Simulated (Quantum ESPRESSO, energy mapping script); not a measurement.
# MnSe: exchange couplings worked by hand

Given the energies of a few magnetic orders of MnSe, solve for the couplings by hand and predict the energy of an order left out.

Method: PBE with U = 7 eV on Mn d, ortho-atomic projectors; plane waves, U on orthogonalised atomic orbitals unless named otherwise, collinear spin, no spin–orbit coupling, in Quantum ESPRESSO 7.5.

The database entry behind the starting cell is an old determination (1938), so it need not match the best structure at ambient conditions.

## Step 1: The structure

It takes space group F-43m (No. 216, cubic). Conventional cell: a = 5.820 Å, b = 5.820 Å, c = 5.820 Å, α = 90.00°, β = 90.00°, γ = 90.00°. Nearest to Mn lie 4 Se at 2.52 Å. Nearest to Se lie 4 Mn at 2.52 Å. Farther neighbours and most contacts between anions are not listed.

The potential files are GBRV's for PBE; pw.x takes the functional from them.

## Step 2: Two of the runs

The parallel order and one order with opposed moments, in one cell and on one mesh:

Input file pw.in:

```
&control
  calculation = 'scf'
  prefix = 'pw'
  outdir = './tmp/'
  pseudo_dir = './pseudo/'
  verbosity = 'low'
/
&system
  ibrav = 0
  nat = 4
  ntyp = 2
  ecutwfc = 45
  ecutrho = 360
  nbnd = 38
  occupations = 'smearing'
  smearing = 'fd'
  degauss = 0.00367493
  nspin = 2
  starting_magnetization(1) = 0.3000
/
&electrons
  conv_thr = 1.0e-08
  electron_maxstep = 120
  mixing_beta = 0.3
  mixing_mode = 'plain'
/
ATOMIC_SPECIES
  Mn 54.9380 Mn.upf
  Se 78.9710 Se.upf
CELL_PARAMETERS angstrom
  0.00000000 -2.91000000 -2.91000000
  -2.91000000 0.00000000 -2.91000000
  2.91000000 2.91000000 -5.82000000
ATOMIC_POSITIONS crystal
  Mn 0.50000000 0.50000000 0.50000000
  Mn 0.00000000 0.00000000 0.00000000
  Se 0.12500000 0.12500000 0.62500000
  Se 0.62500000 0.62500000 0.12500000
K_POINTS automatic
  6 6 6 0 0 0
HUBBARD {ortho-atomic}
U Mn-3d 7
```

The run is started by

```console
$ OMP_NUM_THREADS=1 mpirun -n 8 pw.x -nk 8 -in pw.in > pw.out
```

Log:

```text
Program PWSCF v.7.5 starts
[...]
unit-cell volume          =     665.1745 (a.u.)^3
     number of atoms/cell      =            4
[...]
number of electrons       =        42.00
     number of Kohn-Sham states=           38
     kinetic-energy cutoff     =      45.0000  Ry
     charge density cutoff     =     360.0000  Ry
     scf convergence threshold =      1.0E-08
[...]
xc contribution           =    -113.02130428 Ry
     ewald contribution        =    -243.85749284 Ry
     Hubbard energy            =       0.10491606 Ry
     total magnetization       =    10.00 Bohr mag/cell
     absolute magnetization    =    10.08 Bohr mag/cell
     convergence has been achieved in  10 iterations
=------------------------------------------------------------------------------=
   JOB DONE.
=------------------------------------------------------------------------------=
[key lines of the parts left out:]
!    total energy              =    -509.56584957 Ry
the Fermi energy is     7.3358 ev
```

The job ended after 27 s (8 MPI ranks of Intel Xeon Platinum 8559C (Emerald Rapids), shared host; peak memory 1.2 GiB; 3.6 min of CPU time).

Changes to pw.in since step 2:

```diff
@@ -10,6 +10,6 @@
   nat = 4
-  ntyp = 2
+  ntyp = 3
   ecutwfc = 45
   ecutrho = 360
-  nbnd = 38
+  nbnd = 33
   occupations = 'smearing'
@@ -19,2 +19,3 @@
   starting_magnetization(1) = 0.3000
+  starting_magnetization(2) = -0.3000
 /
@@ -27,3 +28,4 @@
 ATOMIC_SPECIES
-  Mn 54.9380 Mn.upf
+  Mn1 54.9380 Mn.upf
+  Mn2 54.9380 Mn.upf
   Se 78.9710 Se.upf
@@ -34,4 +36,4 @@
 ATOMIC_POSITIONS crystal
-  Mn 0.50000000 0.50000000 0.50000000
-  Mn 0.00000000 0.00000000 0.00000000
+  Mn1 0.50000000 0.50000000 0.50000000
+  Mn2 0.00000000 0.00000000 0.00000000
   Se 0.12500000 0.12500000 0.62500000
@@ -41,2 +43,3 @@
 HUBBARD {ortho-atomic}
-U Mn-3d 7
+U Mn1-3d 7
+U Mn2-3d 7
```

Log:

```text
[banner, memory and clock lines left out]
Program PWSCF v.7.5 starts
[...]
unit-cell volume          =     665.1745 (a.u.)^3
     number of atoms/cell      =            4
[...]
number of electrons       =        42.00
     number of Kohn-Sham states=           33
     kinetic-energy cutoff     =      45.0000  Ry
     charge density cutoff     =     360.0000  Ry
[...]
The total energy is F=E-TS. E is the sum of the following terms:
     one-electron contribution =    -326.13677528 Ry
     hartree contribution      =     173.32251722 Ry
     xc contribution           =    -113.01113611 Ry
     ewald contribution        =    -243.85749284 Ry
     Hubbard energy            =       0.11337742 Ry
     total magnetization       =    -0.00 Bohr mag/cell
     absolute magnetization    =     9.96 Bohr mag/cell
     convergence has been achieved in  12 iterations
[key lines of the parts left out:]
!    total energy              =    -509.56950960 Ry
the Fermi energy is     7.2647 ev
```

Run time: 30 s. Hardware: 8 MPI ranks; peak memory 1.3 GiB.

At zero occupation width the energies are -6932.99658 and -6933.04637 eV for 2 Mn atoms, so ΔE = 1000 × (-6933.04637 − (-6932.99658)) / 2 = -24.90 meV a magnetic atom.

## Step 3: The orders used, and who is opposed

Each order is measured in this way from the parallel run of its own cell. n counts, for a mean magnetic atom, the neighbours of each shell whose moment is opposed.

| order | ΔE (meV) | n at 4.12 Å (of 12) | n at 5.82 Å (of 6) |
| --- | --- | --- | --- |
| compensated +− in cell A | -24.90 | 6 | 6 |
| compensated +− in cell B | -32.47 | 8 | 0 |
| uncompensated ++− in cell C | ? | 5.33 | 1.33 |

Wanted: the couplings, and ΔE of the order “uncompensated ++− in cell C”.

## Step 4: The equations

With E = −Σ J e·e over ordered pairs of unit vectors, an atom's energy is −Σ J (z − 2n), since each opposed neighbour turns +1 into −1. Against the parallel order, ΔE = 2 Σ n J:

- 12 J₁ + 12 J₂ = -24.90
- 16 J₁ = -32.47

Cramer's rule: the determinant of the left side is D = -192; with the column of each J replaced by the energies it is D₁ = 389.6 and D₂ = 8.760. So J₁ = -2.03 meV and J₂ = -0.0456 meV.

## Step 5: The order left out

ΔE = 10.66 × (-2.03) + 2.66 × (-0.0456) = -21.75 meV.

## Step 6: Mean-field temperature

In the lowest order (compensated +− in cell B) a spin feels the field h = 2 J₀ m with J₀ = Σ J (z − 2n) = (-2.03) × (-4) + (-0.0456) × (6) = 7.844 meV. For classical unit spins m ≈ h/3k_BT near the transition, so k_BT = 2 J₀/3 and T = 2 × 7.844 / (3 × 0.08617) = 60.7 K.

## Step 7: Outcome

```
J₁, Mn–Mn at 4.12 Å                 : -2.03 meV
J₂, Mn–Mn at 5.82 Å                 : -0.0456 meV
ΔE predicted for the withheld order : -21.8 meV
ΔE of the withheld run              : -21.9 meV
mean-field temperature by hand      : 60.7 K
```

The hand solution predicts -21.75 meV and the withheld run gave -21.89 meV, a miss of 0.14 meV on a scale of 32.5 meV, so these shells carry the energies well. A least-squares fit to all 5 orders gives -1.99, -0.0572 and -0.0182 meV, with a third shell at 7.13 Å that the hand model leaves out. The least-squares couplings give 60.1 K in mean field and 19.7 K by Monte Carlo, which keeps the fluctuations. This set was picked because its moments stay put and its equations are well conditioned; many sets are less well behaved. Shells left out of the hand model add to these values wherever the orders used reverse them, so each J is partly a sum. A fit with one more shell, at 8.23 Å, gives -2.0, -0.056, -0.018 and -0.0065 meV and 59.8 K in mean field.

[Logs and program files are shortened in this print: banners, set-up blocks, solver, clock and traceback lines can be left out without a mark of their own.]

[Logs are printed without paths, hosts, clocks, repeated set-up lines and the standing remarks that a program may print on its own settings, such as how far it seeks lower states.]

[Hosts, paths, dates, database ids (printed as entryN), source tags and the programs' standing remarks are cut or masked in the printed files.]

[Where a cell is said to come from a database of computed structures, the database is the Materials Project.]
